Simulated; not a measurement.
# SrCl2 (Fm-3m): V_Cl, q = 0, part 2 of 2

One charge state (0) of a vacancy in SrCl2 (Fm-3m), run in a cell of 48 host atoms with 1 Cl taken out.

Plane-wave PAW DFT, LDA; relaxation and single points of a defect supercell.

So far: Set-up; Relaxing the atoms, LDA.

## (3) Single point

Level of this step: plane-wave PAW DFT, LDA; single point of a neutral defect supercell on the structure relaxed with LDA.

This run also reports how far each state near the gap is spread, and the spin density at the nuclei.

The input, q0_M1.point/input.yaml:

```yaml
crystal:
  checkpoint: "../q0_M1.relax_smeared.run"
  host: checkpoint
basis:
  ecutwfc: 420
  xc_grid: 2
hamiltonian:
  xc: lda
kpoints:
  mp_grid: { grid: [1, 1, 1] }
magnetization:
  spin_polarized: true
  initial_magnetization: 1
  spin_locking: { lock_magnetization: hard }
scf:
  occupations: { method: fermi_dirac, width: 0.01 }
  max_iter: 60
output:
  forces: true
  eigenvalues: true
  charged_corrections:
    epsilon: 3.02
    static_epsilon: 7.8
    defect_position: [0.5, 0.5, 0.25]
  eigenstates: { localisation: true }
  populations: true
  efg: {}
  band_densities: [{ bands: [v1, v1] }, { bands: [c1, c1] }]
  write_density: true
  write_potential: true
  volumetric_format: npy
  elf: true
checkpoint:
  write: "../q0_M1.point.run"
  compress: false
  write_wavefunctions: false
  write_every: 100000
```

On the command line:

```bash
> dft run input.yaml --threads 4 --pin off --max-ram 7536MiB --backend cpu --events-out ev --progress --plain --runs-dir out
```

Numbers of over 12 decimals in the logs are rounded to 6 here.

Log:

```text
[...]
crystal.checkpoint: the structure is that of <dir>, a `relax` run, at its step 4: its result, under lda at a charge of 0 e; 47 atoms read, 0 with a starting moment; no density is read with it (checkpoint.read); crystal.structure_sha256 for this input is
Sr: output.efg is read without spin–orbit coupling, which moves field gradients at and beside such atoms by some per cent and up to a factor of two; PAW files take it under magnetization.noncollinear and magnetization.spin_orbit
[...]
Crystal: 47 atoms, lattice volume = 1258.792 Å³
Basis set: ecut = 420 eV, 24643 PW (Γ), exchange–correlation on 160×160×160 points (8 copies of the dense FFT grid, shifted against one another)
Bands: 236, of which v1, the nominal top of the filled ones, is band 189 counted from 1 (188 counted from 0)
Symmetry: 1 space group operations
[...]
k-points: 1
[...]
Starting moments: Σ|m| = 1 μB on 47 of 47 sites
[...]
SCF iter   1: F=—  HF=-87614.456787 eV  |F-HF|=—  |Δ(HF+E_count)|=         —  Δρ=2.30e-2 (↑2.30e-2 ↓2.29e-2)  dr2=5.26e1  dr2_m=2.88e-2  M=1.000 μB ∫|m|=1.019 μB  β_m=0.30  ethr=3.10e-3  ⟨swp⟩=13.0  Hψ=3166  notcnv=0  defer=10
[...]
SCF iter  10: F=-87592.766345 eV  HF=-87592.766345 eV  |F-HF|=4.80e-10  |Δ(HF+E_count)|=   2.01e-8  Δρ=1.82e-7 (↑1.76e-7 ↓1.82e-7)  dr2=1.85e-9  dr2_m=1.04e-11  M=1.000 μB ∫|m|=1.025 μB  ethr=1.21e-11  ⟨swp⟩=8.5  Hψ=2696  notcnv=0
SCF 1 converged in 10 iterations: F = -87592.766345 eV  dr2 = 1.85e-9
[...]
SCF converged after 10 iterations
Stability checked in part: among states of this total moment the steps that led to this state did not find it unstable. No probe was made; neither looks for a lower state of another moment (fixed_total_moment; see scf.lower_state_search)
Magnetization: 1.0000 μB (189.0000 up, 188.0000 down)
Absolute magnetization: 1.0248 μB (∫|ρ↑−ρ↓|, with the PAW one-centre terms)
[...]
Per-site moments (μB) at R_I (Å): [(0.00144943, 1.211572), (0.00145875, 1.211303), (0.00145235, 1.211548), [... 44 left out ...]
Free energy (F): -87592.766345 eV
[...]
Internal energy: -87592.766345 eV  (E = F + TS)
E sigma→0 (E₀):  -87592.766345 eV
Fermi energy:    7.851392 (↑ 8.072582, ↓ 5.772232) eV
[...]
--- Forces (eV/Å), atoms counted from 1 ---
  atom   1  Sr    -0.00058225     0.00078402    -0.00050998
  atom   2  Sr     0.00007868    -0.00078473    -0.00314893
  [... 4 atoms left out ...]
  atom   7  Sr     0.00017358     0.00121216    -0.00128725
  [... 2 atoms left out ...]
  atom  10  Sr     0.00139149    -0.00074630    -0.00109008
  atom  11  Sr    -0.00069633    -0.00089981     0.00093448
  [... 4 atoms left out ...]
  atom  16  Sr     0.00200835    -0.00133833    -0.00203631
  [... 20 atoms left out ...]
  atom  37  Cl    -0.00129103    -0.00197683    -0.00313477
  atom  38  Cl    -0.00014583    -0.00172757     0.00077447
  [... 2 atoms left out ...]
  atom  41  Cl     0.00105642     0.00166573     0.00094545
  [... 1 atom left out ...]
  atom  43  Cl     0.00224033    -0.00195550    -0.00274835
  [... 2 atoms left out ...]
  atom  46  Cl    -0.00087423     0.00346143     0.00145713
  atom  47  Cl    -0.00157502    -0.00172289    -0.00172811
  max |Σ_I F_I| component: 2.60e-6 eV/Å
--- PAW observables at the nuclei: V_zz in 10²¹ V/m², potentials from the cell's mean, atoms counted from 1 ---
  [... 12 lines on atoms farther from the defect left out ...]
  atom   7  Sr V_zz =    +2.553372   η = 0.0042   by run symmetry: allowed
            electrostatic potential = -5506.583180 V   contact ρ = 399264.469471 e/Å³   contact ρ_s (e/Å³): all electrons +1.336431, valence +1.323868
  [... 4 lines on atoms farther from the defect left out ...]
  atom  10  Sr V_zz =    +2.540339   η = 0.0058   by run symmetry: allowed
[...]
atom  11  Sr V_zz =    +2.542342   η = 0.0080   by run symmetry: allowed
[...]
atom  16  Sr V_zz =    +2.534837   η = 0.0083   by run symmetry: allowed
[...]
atom  37  Cl V_zz =    +1.243515   η = 0.0322   by run symmetry: allowed
[...]
atom  38  Cl V_zz =    +1.250885   η = 0.0292   by run symmetry: allowed
[...]
atom  41  Cl V_zz =    +1.239545   η = 0.0289   by run symmetry: allowed
[...]
atom  43  Cl V_zz =    +1.246994   η = 0.0312   by run symmetry: allowed
[...]
atom  46  Cl V_zz =    +1.241582   η = 0.0326   by run symmetry: allowed
[...]
atom  47  Cl V_zz =    +1.237009   η = 0.0316   by run symmetry: allowed
[...]
--- Band table (eV) ---
[...]
--- Löwdin populations: 47 sites ---
  site symbol       q [e]    m [muB]
     0     Sr      8.3778     0.0043
     1     Sr      8.3778     0.0043
  [... 4 atoms left out ...]
     6     Sr      8.4655     0.1193
  [... 2 atoms left out ...]
     9     Sr      8.4653     0.1191
    10     Sr      8.4661     0.1202
  [... 4 atoms left out ...]
    15     Sr      8.4653     0.1192
  [... 20 atoms left out ...]
    36     Cl      7.7024     0.0089
    37     Cl      7.7024     0.0090
  [... 2 atoms left out ...]
    40     Cl      7.7024     0.0090
  [... 1 atom left out ...]
    42     Cl      7.7024     0.0089
  [... 2 atoms left out ...]
    45     Cl      7.7024     0.0089
    46     Cl      7.7024     0.0090
  spilling = 0.010145 (of n_electrons = 377.000000)
--- Band densities, each state counted as filled ---
  window                                       electrons  max residual (eV)  cut levels
  bands: [v1, v1]                    1.000000 + 1.000000             2.2e-4           0
  bands: [c1, c1]                    1.000000 + 1.000000             1.9e-4           2
```

It took 35 s on 4 threads of Arm Neoverse V1, shared host; peak memory 1.8 GiB.

From eigenstates.tsv, first k-point; energies on the run's zero. The participation number counts the atoms that a state is spread over, of 47; bands count from 0.

```csv
spin,band,energy (eV),occupation,participation,largest share on,share
down,182,3.163,1.00,13.3,Cl31,0.11
down,183,3.164,1.00,15.2,Cl27,0.10
down,184,3.165,1.00,15.1,Cl23,0.11
down,185,3.423,1.00,30.4,Cl39,0.04
down,186,3.423,1.00,31.0,Cl44,0.04
down,187,3.423,1.00,31.0,Cl35,0.04
down,188,8.110,0.00,19.1,Sr11,0.09
down,189,8.588,0.00,43.6,Sr1,0.03
down,190,8.588,0.00,43.9,Sr3,0.04
down,191,8.588,0.00,43.8,Sr5,0.03
down,192,8.996,0.00,39.3,Sr11,0.05
up,183,3.161,1.00,15.0,Cl27,0.10
up,184,3.162,1.00,15.0,Cl23,0.11
up,185,3.420,1.00,30.3,Cl39,0.04
up,186,3.421,1.00,31.0,Cl44,0.04
up,187,3.421,1.00,30.9,Cl44,0.04
up,188,7.593,1.00,12.6,Sr11,0.12
up,189,8.563,0.00,43.8,Sr11,0.04
up,190,8.563,0.00,44.0,Sr11,0.04
up,191,8.564,0.00,43.7,Sr7,0.03
up,192,8.881,0.00,44.6,Sr11,0.03
up,193,9.257,0.00,37.5,Sr14,0.04
```

Under LDA at the zone centre alone, the highest filled state is spin up, spread over 13 of 47 atoms, and the lowest empty one, 0.52 eV above it, is spin down, spread over 19 of 47 atoms.

Löwdin populations of the atoms near the centre, and their excess over far atoms of the same element, which can also hold differences between inequivalent host sites (the log counts sites from 0):

```csv
atom,distance from the centre (Å),electrons,excess
Sr16,2.97,8.465,0.088
Sr10,2.97,8.465,0.088
Sr11,2.97,8.466,0.088
Sr7,2.98,8.465,0.088
Cl46,3.32,7.702,0.001
Cl41,3.33,7.702,0.001
Cl47,3.33,7.702,0.001
Cl37,3.33,7.702,0.001
```

The atoms' spheres hold 0.18 of the 1 μB, none over 0.03 μB.

Isotropic hyperfine couplings from the contact spin densities (Fermi contact term with core polarisation, no dipolar part), the largest:

```csv
atom,isotope,distance from the centre (Å),contact spin density (e/Å³),A (MHz)
Cl38,35Cl,3.34,0.607,39.5
Cl41,35Cl,3.33,0.607,39.4
Cl46,35Cl,3.32,0.607,39.4
Cl47,35Cl,3.33,0.607,39.4
Cl43,35Cl,3.33,0.606,39.4
Cl37,35Cl,3.33,0.606,39.4
Sr11,87Sr,2.97,1.35,-38.9
Sr7,87Sr,2.98,1.34,-38.5
Sr16,87Sr,2.97,1.33,-38.4
Sr10,87Sr,2.97,1.33,-38.3
```

Spin density in the ac plane at fractional y = 0.500, through the centre, with atoms of Sr and Cl within 0.45 Å of it.

Ten even steps from '0' (-0.08 × 1e-2 e/Å³) to '9' (3.15 × 1e-2 e/Å³), each cell a mean:
```
000000000110001011000000000000000
000001100000000143100000000000000
000000000000000111000000000000000
000000000000000000000000000000000
000000000000000000000000000000000
000000000000000000000000000000000
000000000000000000000000000000000
000000000000000000000000000000000
000000000000000000000000000000000
000000000000000000000000000100000
000000000000000000000000000100000
000000000000000000000001000000000
000000000000000011110002100000000
000000000000001122221000100000000
000000000000012334443210000000000
000000000000234566765321000000000
000001100102467889875421100000000
000012411114688999975321100000000
000012201025789999864321000000000
000000011024567898753210000000000
000000000012356787532100000000000
000000000000234554210000000000000
000000012210011110000000000000000
000000001220000111100000000000000
```
Columns run along a (11.8 Å), rows up along c (11.8 Å). Atoms in or near the plane, at fractional coordinates: Sr at (0.00, 0.50), Sr at (0.25, 0.25), Sr at (0.50, 0.00), Sr at (0.75, 0.75), Cl at (0.00, 0.75), Cl at (0.25, 0.50), Cl at (0.75, 0.00), Cl at (0.00, 0.25), Cl at (0.25, 0.00), Cl at (0.50, 0.75), Cl at (0.74, 0.49).

ELF in the ac plane at fractional y = 0.500, through the centre, with atoms of Sr and Cl within 0.45 Å of it. It is the smooth field of the valence electrons, not physical close to the nuclei.

Ten even steps from '0' (0.00) to '9' (0.97), each cell a mean:
```
000158876886148646831688678851000
000036888862037887301688887410000
332102565410002221110246531000002
777410111000001367752001244310146
888741000000037888885126888721588
478741000000378855884168337823886
688620000001478757872387468515886
875200000000368888730278874115788
320000013321125665200012211101455
454100367875101211000013577620012
888404788887410000000368888851158
268317874688510000003688558851585
586148876886300000014787578822785
741037888852000000014788887401688
111013554200000122212467753000122
776410124542001467632222210000135
888721488886114799864210000002688
478714862586227999985200000025886
688416864873148999863100000036886
875105887520137876410000000015888
531001222233222221100000233101466
100000257887410245520014777631011
000014788888513788861168888862000
000047874588327733871488558873000
```
Columns run along a (11.8 Å), rows up along c (11.8 Å). Atoms in or near the plane, at fractional coordinates: Sr at (0.00, 0.50), Sr at (0.25, 0.25), Sr at (0.50, 0.00), Sr at (0.75, 0.75), Cl at (0.00, 0.75), Cl at (0.25, 0.50), Cl at (0.75, 0.00), Cl at (0.00, 0.25), Cl at (0.25, 0.00), Cl at (0.50, 0.75), Cl at (0.74, 0.49).

ELF of down spins in the ac plane at fractional y = 0.500, through the centre, with atoms of Sr and Cl within 0.45 Å of it. It is the smooth field of the valence electrons, not physical close to the nuclei.

Ten even steps from '0' (0.00) to '9' (0.87), each cell a mean:
```
000159987996149747942799689962000
000037999972048997402699998510000
443113566410002322211256531000002
888510111000001468862001355410157
999841000000148999996127999831599
489851000000379956995279438923897
799720000001589868982398569616997
986200000000379999830379985115899
420000013421136776300023221102466
554201478985201221000013678630012
999404899998510000000379999961169
279428984799610000003799669961695
697149987997300000026898689932895
851048999963000000036899998502699
221114664210000000025788864100122
887410124552000000012344310000136
999821599997200000000000000002699
589714962698200000000000000026997
799417965994000000000000000037997
985116998620000000000000000026899
641001222234420001000000233202477
100000258998620267630015788731012
000015899999614899972169999973000
000148984699428834972499659984000
```
Columns run along a (11.8 Å), rows up along c (11.8 Å). Atoms in or near the plane, at fractional coordinates: Sr at (0.00, 0.50), Sr at (0.25, 0.25), Sr at (0.50, 0.00), Sr at (0.75, 0.75), Cl at (0.00, 0.75), Cl at (0.25, 0.50), Cl at (0.75, 0.00), Cl at (0.00, 0.25), Cl at (0.25, 0.00), Cl at (0.50, 0.75), Cl at (0.74, 0.49).

From the caveats of place-levels on the LDA run of this state at the zone centre alone, each cut to its opening words:

- charge 0 (1 μB): its only k-point is the zone centre, where a defect's energies can be off by tenths of an eV or more

## (4) Results

```yaml
charge: 0
total_moment: 1.00 μB, locked in the input
energy_gained_in_the_first_finished_relaxation_of_this_state_as_set_up: 0.25 eV, from the randomly displaced start
largest_displacement_from_the_ideal_sites: 0.07 Å
atoms_nearest_to_the_centre: Sr 2.97, Sr 2.97, Sr 2.97, Sr 2.98, Cl 3.32, Cl 3.33, Cl 3.33, Cl 3.33, Cl 3.33, Cl 3.34 Å
highest_filled_state_at_the_first_k_point: spin up, spread over 13 of 47 atoms
lowest_empty_state_at_the_first_k_point: 0.52 eV above it, spin down, spread over 19 of 47 atoms
largest_contact_hyperfine_coupling: 39 MHz (35Cl, Cl38)
```

**Reading.** At charge 0 the cell relaxes by 0.25 eV from its start (a figure that depends in part on that start) in its first finished relaxation; after the last one (LDA) atoms stand up to 0.07 Å from the ideal sites; at the first k-point the highest filled state is spread over 13 of 47 atoms and the lowest empty one lies 0.52 eV above it. place-levels (LDA) holds charge 0 at 1 μB. The energy fell by 0.248 eV from the randomly displaced start; against the sites as typed, Cl46 ends farthest off, by 0.07 Å, once the mean shift is taken out. Keep in mind: sampling at the zone centre alone can move energies of charged and open-shell states by tenths of an eV or more in cells of this size; LDA makes the gap too small and tends to spread out bound carriers.

[Logs are printed without paths, hosts, clocks, repeated set-up lines and the standing remarks that a program may print on its own settings, such as how far it seeks lower states.]

[Hosts, paths, dates, database ids (printed as entryN), source tags and the programs' standing remarks are cut or masked in the printed files.]

[A defect's name tells the site on which it was built; relaxed atoms can leave that site.]

[For some hosts the program warned that the k-mesh of the response run may be too coarse for force constants and the static dielectric constant; such warnings are not shown here.]
